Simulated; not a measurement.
# Si3N4 (P6_3/m): B_Si, q = −1

Wanted: the geometry of B_Si at charge −1 in Si3N4 (P6_3/m), and the states that it brings. We take a cell of 126 host atoms with 1 Si taken out and 1 B put in.

Calculated with an electronic-structure code; plane-wave PAW DFT, PBEsol; relaxation and single points of a defect supercell at fixed charge in a uniform background.

## 1. The structure

The cell holds 126 atoms: 53 Si, 72 N and 1 B. Cell: a = 13.206 Å, b = 13.206 Å, c = 8.731 Å, α = 90.0°, β = 90.0°, γ = 120.0°. It derives from Si3N4 (space group P6_3/m). Nearest the centre at fractional (0.353, 0.473, 0.583): B44 at 0.00 Å, N62 at 1.73 Å, N113 at 1.74 Å, N71 at 1.74 Å, N67 at 1.74 Å, Si86 at 2.91 Å, Si2 at 2.91 Å, Si56 at 3.00 Å. The cell carries charge −1.

The host's dielectric constants go in as inputs: (4.29, 4.29, 4.37) for the electrons alone, (8.29, 8.29, 8.25) with the ions, from a response run on this crystal (DFPT, PBEsol) at that run's own cell.

The cell's shortest repeat is 8.7 Å.

## 2. Relaxing the atoms, PBEsol

Random displacements of about 0.05 Å break the site symmetry at the start, so that the relaxation can reach a distorted minimum if there is one. Forces are taken at one point at (¼, ¼, ¼). The cell holds 1 electron more than the neutral one, with a uniform background that keeps it neutral on the whole.

Contents of qm1.relax/input.yaml:

```yaml
crystal:
  lattice:
    - [11.43668588, 6.60297367, 0.0]
    - [-11.43668588, 6.60297367, 0.0]
    - [0.0, 0.0, 2.91025578]
  atoms:
    - { symbol: Si, position: [0.01950046, 0.80655545, 0.75] }
    - { symbol: Si, position: [0.3528338, 0.47322211, 0.75] }
    - { symbol: Si, position: [0.68616713, 0.13988878, 0.75] }
    - { symbol: Si, position: [0.21294502, 0.01950046, 0.25] }
    - { symbol: Si, position: [0.54627835, 0.68616713, 0.25] }
    - { symbol: Si, position: [0.87961168, 0.3528338, 0.25] }
    - { symbol: Si, position: [0.13988878, 0.45372165, 0.25] }
    - { symbol: Si, position: [0.47322211, 0.12038832, 0.25] }
    - { symbol: Si, position: [0.80655545, 0.78705498, 0.25] }
    - { symbol: Si, position: [0.19344455, 0.21294502, 0.75] }
    - { symbol: Si, position: [0.52677789, 0.87961168, 0.75] }
    - { symbol: Si, position: [0.86011122, 0.54627835, 0.75] }
    - { symbol: Si, position: [0.12038832, 0.6471662, 0.75] }
    - { symbol: Si, position: [0.45372165, 0.31383287, 0.75] }
    - { symbol: Si, position: [0.78705498, 0.98049954, 0.75] }
    - { symbol: Si, position: [0.31383287, 0.86011122, 0.25] }
    - { symbol: Si, position: [0.6471662, 0.52677789, 0.25] }
    - { symbol: Si, position: [0.98049954, 0.19344455, 0.25] }
    - { symbol: "N", position: [0.0, 0.66666667, 0.75] }
    - { symbol: "N", position: [0.33333333, 0.33333333, 0.75] }
    - { symbol: "N", position: [0.66666667, 0.0, 0.75] }
    - { symbol: "N", position: [0.0, 0.33333333, 0.25] }
    - { symbol: "N", position: [0.33333333, 0.0, 0.25] }
    - { symbol: "N", position: [0.66666667, 0.66666667, 0.25] }
    - { symbol: "N", position: [0.21345843, 0.45653274, 0.75] }
    - { symbol: "N", position: [0.54679176, 0.12319941, 0.75] }
    - { symbol: "N", position: [0.8801251, 0.78986608, 0.75] }
    - { symbol: "N", position: [0.09025902, 0.8801251, 0.25] }
    - { symbol: "N", position: [0.42359235, 0.54679176, 0.25] }
    - { symbol: "N", position: [0.75692569, 0.21345843, 0.25] }
    - { symbol: "N", position: [0.12319941, 0.57640765, 0.25] }
    - { symbol: "N", position: [0.45653274, 0.24307431, 0.25] }
    - { symbol: "N", position: [0.78986608, 0.90974098, 0.25] }
    - { symbol: "N", position: [0.21013392, 0.09025902, 0.75] }
    - { symbol: "N", position: [0.54346726, 0.75692569, 0.75] }
    - { symbol: "N", position: [0.87680059, 0.42359235, 0.75] }
    - { symbol: "N", position: [0.1198749, 0.21013392, 0.25] }
    - { symbol: "N", position: [0.45320824, 0.87680059, 0.25] }
    - { symbol: "N", position: [0.78654157, 0.54346726, 0.25] }
    - { symbol: "N", position: [0.24307431, 0.78654157, 0.75] }
    - { symbol: "N", position: [0.57640765, 0.45320824, 0.75] }
    - { symbol: "N", position: [0.90974098, 0.1198749, 0.75] }
  supercell: [1, 1, 3]
  defects: [{ substitution: { at: 43, symbol: B } }]
total_charge: -1
basis:
  ecutwfc: 420
  xc_grid: 2
hamiltonian:
  xc: pbesol
  pseudopotentials: { kind: paw, paw: { folder: soft_1 }, xc_functional: pbe }
kpoints:
  mp_grid: { grid: [1, 1, 1], shift: [0.25, 0.25, 0.25] }
scf:
  occupations: { method: fixed }
  max_iter: 100
output:
  forces: true
  charged_corrections: { epsilon: [4.29, 4.29, 4.37], static_epsilon: [8.29, 8.29, 8.25] }
relax:
  f_tol: 0.02
  max_steps: 80
  random_displacement: { amplitude: 0.05, seed: 475 }
checkpoint:
  write: "../qm1.relax.run"
  compress: false
  write_wavefunctions: true
  write_every: 100000
```

Run with:

```
$ dft run input.yaml --threads 8 --pin off --max-ram 22609MiB --backend cpu --events-out ev --progress --plain --runs-dir out
```

Numbers of over 12 decimals in the logs are rounded to 6 here.

The log of the run:

```text
[... repeated set-up lines and file paths are left out, and long positions are rounded to six places ...]
Engine: dft, aarch64-unknown-linux-gnu
Pseudopotentials: kind: paw
Pseudopotential: Si, paw, valence charge 4, recommended cutoff 420 eV (normal), soft_1/Si.paw
Pseudopotential: N, paw, valence charge 5, recommended cutoff 420 eV (normal), soft_1/N.paw
Pseudopotential: B, paw, valence charge 3, recommended cutoff 420 eV (normal), soft_1/B.paw
Functional definition: PBEsol
  exchange = pbesol_x
  correlation = pbesol_c
Crystal: 126 atoms, lattice volume = 1318.628 Å³
Basis set: ecut = 420 eV, 25805 PW (Γ), exchange–correlation on 180×180×120 points (8 copies of the dense FFT grid, shifted against one another)
Bands: 414, of which v1, the nominal top of the filled ones, is band 288 counted from 1 (287 counted from 0)
Symmetry: 1 space group operations
k-points: 1
Non-local potential: Si, projectors of the file, l = 0: 2, l = 1: 2, l = 2: 1
Non-local potential: N, projectors of the file, l = 0: 2, l = 1: 2, l = 2: 1
Non-local potential: B, projectors of the file, l = 0: 2, l = 1: 2, l = 2: 1
PAW form: soft (Blöchl's): semilocal exchange-correlation on the pseudo side does not see the compensation charge
PAW frozen core: Si, regenerated for the run's functional, and the local potential with it (the file was generated under x = pbe(κ = 0.804, μ = 0.219515), c = pbe(β = 0.066725))
PAW frozen core: N, regenerated for the run's functional, and the local potential with it (the file was generated under x = pbe(κ = 0.804, μ = 0.219515), c = pbe(β = 0.066725))
PAW frozen core: B, regenerated for the run's functional, and the local potential with it (the file was generated under x = pbe(κ = 0.804, μ = 0.219515), c = pbe(β = 0.066725))
PAW one-centre angular grid: Si, 110 points (default); XC on 64 Gauss nodes
PAW one-centre angular grid: N, 110 points (default); XC on 64 Gauss nodes
PAW one-centre angular grid: B, 110 points (default); XC on 64 Gauss nodes
Initial density: superposition of atomic densities (chi_scale 0.1, normalization cell, long waves kept (reshape's long-wave potential 0.10 eV rms))
Initial wavefunctions: pseudopotential atomic-orbital guess
Functional: x = pbesol(κ = 0.804, μ = 0.123457), c = pbesol(β = 0.046)
SCF iter   1: F=—  HF=-60571.825493 eV  |F-HF|=—  |Δ(HF+E_count)|=         —  Δρ=1.46e-1  dr2=2.94e2  ethr=3.10e-3  ⟨swp⟩=6.0  Hψ=1647  notcnv=0  defer=122
preconditioner: auto → Resta (q_TF=auto, 2.377 Å⁻¹)  ε∞=3.6  [insulator: Δε(μ)=6.024 eV  Ē_g=15.339 eV  n_scr=282 (ndim 8)  ℏωp=24.5 eV  f_vac=0.010  ε∞_Penn≈3.6]
SCF iter   2: F=—  HF=-60482.712397 eV  |F-HF|=—  |Δ(HF+E_count)|=    8.91e1  Δρ=4.83e-2  dr2=1.74e1  ethr=3.10e-3  ⟨swp⟩=4.0  Hψ=941  notcnv=0  defer=122
SCF iter   3: F=—  HF=-60479.477676 eV  |F-HF|=—  |Δ(HF+E_count)|=    3.23e0  Δρ=2.35e-2  dr2=4.00e0  ethr=3.02e-3  ⟨swp⟩=2.0  Hψ=425  notcnv=0  defer=123
SCF iter   4: F=—  HF=-60478.900148 eV  |F-HF|=—  |Δ(HF+E_count)|=   5.78e-1  Δρ=2.80e-3  dr2=1.09e-1  ethr=6.95e-4  ⟨swp⟩=3.0  Hψ=583  notcnv=0  defer=124
SCF iter   5: F=—  HF=-60478.912241 eV  |F-HF|=—  |Δ(HF+E_count)|=   1.21e-2  Δρ=1.33e-3  dr2=2.64e-2  ethr=1.90e-5  ⟨swp⟩=3.0  Hψ=582  notcnv=0  defer=124
SCF iter   6: F=—  HF=-60478.923596 eV  |F-HF|=—  |Δ(HF+E_count)|=   1.14e-2  Δρ=3.52e-4  dr2=2.68e-3  ethr=4.59e-6  ⟨swp⟩=2.0  Hψ=643  notcnv=0  defer=124
SCF iter   7: F=—  HF=-60478.925916 eV  |F-HF|=—  |Δ(HF+E_count)|=   2.32e-3  Δρ=1.80e-4  dr2=5.30e-4  ethr=4.65e-7  ⟨swp⟩=2.0  Hψ=578  notcnv=0  defer=124
SCF iter   8: F=—  HF=-60478.926280 eV  |F-HF|=—  |Δ(HF+E_count)|=   3.64e-4  Δρ=7.50e-5  dr2=8.76e-5  ethr=9.21e-8  ⟨swp⟩=2.0  Hψ=579  notcnv=0  defer=124
SCF iter   9: F=-60478.926356 eV  HF=-60478.926352 eV  |F-HF|=4.30e-6  |Δ(HF+E_count)|=   7.21e-5  Δρ=1.79e-5  dr2=5.37e-6  ethr=1.74e-9  ⟨swp⟩=3.0  Hψ=1503  notcnv=0
SCF 1 converged in 9 iterations: F = -60478.926356 eV  dr2 = 5.37e-6
  greatest PAW one-centre occupation: 0.796 electrons in one spin orbital (limit 2), on the N atom at site 60 (counted from 0), in its partial waves of l = 0
relax step   1: F+E_penalty+E_count = -60478.92635609 eV  Δ(F+E_penalty+E_count) = +0.000e0 eV  max|allowed force component| = 3.815e0 eV/Å  Δτ_max = 0.0000 Å  (9 SCF iters, dr2 threshold 1.00e-5 eV, accepted)
[... the SCF cycles and remarks between the steps are left out from here to the last step ...]
relax step   2: F+E_penalty+E_count = -60482.77655118 eV  Δ(F+E_penalty+E_count) = -3.850e0 eV  max|allowed force component| = 2.188e0 eV/Å  Δτ_max = 0.0964 Å  (6 SCF iters, dr2 threshold 1.00e-4 eV, accepted)
relax step   3: F+E_penalty+E_count = -60484.71248286 eV  Δ(F+E_penalty+E_count) = -1.936e0 eV  max|allowed force component| = 5.270e-1 eV/Å  Δτ_max = 0.0854 Å  (6 SCF iters, dr2 threshold 1.00e-4 eV, accepted)
relax step   4: F+E_penalty+E_count = -60484.74485340 eV  Δ(F+E_penalty+E_count) = -3.237e-2 eV  max|allowed force component| = 3.141e-1 eV/Å  Δτ_max = 0.0315 Å  (5 SCF iters, dr2 threshold 1.74e-5 eV, accepted)
relax step   5: F+E_penalty+E_count = -60484.75697607 eV  Δ(F+E_penalty+E_count) = -1.212e-2 eV  max|allowed force component| = 2.849e-2 eV/Å  Δτ_max = 0.0114 Å  (5 SCF iters, dr2 threshold 6.17e-6 eV, accepted)
relax step   6: F+E_penalty+E_count = -60484.75745744 eV  Δ(F+E_penalty+E_count) = -4.814e-4 eV  max|allowed force component| = 2.208e-2 eV/Å  Δτ_max = 0.0027 Å  (5 SCF iters, accepted)
SCF iter   1: F=—  HF=-60484.758291 eV  |F-HF|=—  |Δ(HF+E_count)|=         —  Δρ=7.64e-5  dr2=6.04e-5  ethr=1.48e-7  ⟨swp⟩=4.0  Hψ=790  notcnv=0  defer=124
SCF iter   2: F=—  HF=-60484.757495 eV  |F-HF|=—  |Δ(HF+E_count)|=   7.97e-4  Δρ=4.10e-5  dr2=1.64e-5  ethr=1.05e-8  ⟨swp⟩=2.0  Hψ=641  notcnv=0  defer=119
SCF iter   3: F=—  HF=-60484.757490 eV  |F-HF|=—  |Δ(HF+E_count)|=   4.71e-6  Δρ=8.81e-6  dr2=8.00e-7  ethr=2.85e-9  ⟨swp⟩=2.0  Hψ=514  notcnv=0  defer=119
SCF iter   4: F=-60484.757490 eV  HF=-60484.757490 eV  |F-HF|=8.05e-9  |Δ(HF+E_count)|=   1.63e-7  Δρ=2.43e-6  dr2=6.26e-8  ethr=1.74e-11  ⟨swp⟩=5.0  Hψ=1363  notcnv=0
SCF 7 converged in 4 iterations: F = -60484.757490 eV  dr2 = 6.26e-8
relax step   7: F+E_penalty+E_count = -60484.75748963 eV  Δ(F+E_penalty+E_count) = -3.219e-5 eV  max|allowed force component| = 2.523e-3 eV/Å  Δτ_max = 0.0016 Å  (4 SCF iters, accepted)
NSCF: frozen V_eff on 1 k-points
the band table was solved once a step of the walk had ended and its energy, with any forces and stress, was formed, with the checks that follow a solve (2146 applications of the Hamiltonian). They found nothing against the state; [...]
SCF converged after 4 iterations
Free energy (F): -60484.757490 eV
Harris-Foulkes:  -60484.757490 eV  (|F-HF|=8.05e-9)
Internal energy: -60484.757490 eV  (E = F + TS)
E sigma→0 (E₀):  -60484.757490 eV
Fermi energy:    8.060468 eV
--- Per-component energies (eV) ---
  E_band       = 457.772529
  E_kinetic    = 11949.318807
  E_local      = -18245.960584  (includes V_loc(G=0)·N_el)
  E_nonlocal   = 3656.876397
  E_hartree    = 6409.962989
  E_xc         = -7352.955019
  E_vxc        = -8125.385189  (∫ρ·V_xc dr)
  E_paw        = -35370.564241  (= ΣΔE_a)
  E_vpaw       = -1597.067368  (= ΣTr[D̂ρ^β])
  E_aug_tail   = 0.064364  (compensation charges beyond the density's cutoff)
  E_ewald      = -21535.210744
  E_core_change = 3.710543  (= ΣΔE_core)
  E_smearing   = -0.000000  (= −TS)
  E_closure    = 0.000000  (closes the sum)
  E_deformation_potential = -16.190468  (in the stress; not in F)
  Σ components = -60484.757490   (vs F -60484.757490, Δ=0.00e0)
--- Forces (eV/Å), atoms counted from 1 ---
  atom   1  Si     0.00042465     0.00030889    -0.00004603
  atom   2  Si    -0.00132732    -0.00025911    -0.00156819
  [... 41 atoms left out ...]
  atom  44  B     -0.00252309     0.00019264     0.00086190
  [... 2 atoms left out ...]
  atom  47  Si     0.00042867     0.00071365     0.00004246
  [... 4 atoms left out ...]
  atom  52  Si    -0.00189711     0.00082749     0.00012446
  [... 3 atoms left out ...]
  atom  56  Si    -0.00084589     0.00010840     0.00010335
  [... 5 atoms left out ...]
  atom  62  N      0.00240658    -0.00031263     0.00005723
  [... 4 atoms left out ...]
  atom  67  N      0.00075099    -0.00038466     0.00006825
  [... 3 atoms left out ...]
  atom  71  N      0.00060087     0.00043427     0.00024346
  [... 14 atoms left out ...]
  atom  86  Si    -0.00101048    -0.00030208     0.00110138
  [... 26 atoms left out ...]
  atom 113  N      0.00082393    -0.00156695    -0.00130421
  [... 13 atoms left out ...]
  max |Σ_I F_I| component: 1.75e-5 eV/Å
--- Charged-cell corrections in eV (Makov–Payne, q = -1.000 e, ε = [8.290, 8.290, 8.250]) ---
  F (periodic)     = -60484.757490  (uncorrected; the corrections below are reported, never added to it)
  E_corr1          = +0.218289  (monopole, q²α_M/2ε̄L, of the cell on which ε is isotropic)
  F Makov-Payne    = -60484.539200  (F + E_corr1; no measured alignment; for a localised charge, not one spread in a band: unchecked)
  no potential alignment in this run, which stands beside a crystal: run the host's input off dft write-host-input, and read the two finished runs by dft place-levels (neither reads a slab, a wire or a sheet, whose cell leaves a vacuum)
--- Band table (eV) ---
  k-point 0: bands = ["-9.8992", "-9.7605", "-9.6522", "-9.2619", [... 406 left out ...] "17.0614", "17.0931", "17.1025", "17.1163"]
--- Relaxed structure (7 steps of the walk, 7 accepted, 0 SCFs on fresh bases) ---
  F+E_penalty+E_count = -60484.75748963 eV   max|allowed force component| = 2.523e-3 eV/Å
  atoms:
    - { symbol: Si, position: [0.019715, 0.807213, 0.250970] }
    - { symbol: Si, position: [0.353355, 0.473167, 0.256394] }
    [... 41 atoms left out ...]
    - { symbol: B, position: [0.350656, 0.472173, 0.583723] }
    [... 2 atoms left out ...]
    - { symbol: Si, position: [0.539138, 0.679224, 0.420220] }
    [... 4 atoms left out ...]
    - { symbol: Si, position: [0.198586, 0.221931, 0.583726] }
    [... 3 atoms left out ...]
    - { symbol: Si, position: [0.450767, 0.318186, 0.583719] }
    [... 5 atoms left out ...]
    - { symbol: N, position: [0.335421, 0.344462, 0.583740] }
    [... 4 atoms left out ...]
    - { symbol: N, position: [0.221467, 0.456561, 0.583718] }
    [... 3 atoms left out ...]
    - { symbol: N, position: [0.417865, 0.540916, 0.428614] }
    [... 14 atoms left out ...]
    - { symbol: Si, position: [0.353355, 0.473172, 0.911051] }
    [... 26 atoms left out ...]
    - { symbol: N, position: [0.417870, 0.540924, 0.738835] }
    [... 13 atoms left out ...]
```

Wall time 1.8 min (8 threads of Arm Neoverse V2, shared host); peak memory 3.1 GiB.

Relaxation path:

```
step  energy less that of the first step (eV)  largest force component (eV/Å)
   1                                   0.0000                          3.8148
   2                                  -3.8502                          2.1881
   3                                  -5.7861                          0.5270
   4                                  -5.8185                          0.3141
   5                                  -5.8306                          0.0285
   6                                  -5.8311                          0.0221
   7                                  -5.8311                          0.0025
```

The atoms that moved most (Å, from the sites as typed, ahead of the random displacement, the mean shift of all atoms taken out):

```
atom      dx      dy      dz  length
 N62  -0.102   0.084   0.000   0.132
 N71   0.003  -0.080   0.101   0.129
N113   0.003  -0.080  -0.101   0.129
 N67   0.093   0.049   0.000   0.105
Si47  -0.001  -0.097   0.028   0.100
Si89  -0.001  -0.097  -0.028   0.100
Si52  -0.043   0.090   0.000   0.099
Si56  -0.082   0.006   0.000   0.083
```

The largest force component ends at 0.0025 eV/Å, within the tolerance of 0.02 eV/Å. The energy fell by 5.83 eV, counted from the randomly displaced start.

Neighbours of B44 at the end:

```
atom  distance (Å)
 N62         1.595
 N67         1.613
 N71         1.625
N113         1.625
Si86         2.858
 Si2         2.858
Si52         2.884
Si56         2.928
Si91         2.966
Si49         2.966
Si89         2.984
Si47         2.984
```

[end of part 1 of 2]

[Logs are printed without paths, hosts, clocks, repeated set-up lines and the standing remarks that a program may print on its own settings, such as how far it seeks lower states.]

[Hosts, paths, dates, database ids (printed as entryN), source tags and the programs' standing remarks are cut or masked in the printed files.]

[A defect's name tells the site on which it was built; relaxed atoms can leave that site.]

[For some hosts the program warned that the k-mesh of the response run may be too coarse for force constants and the static dielectric constant; such warnings are not shown here.]
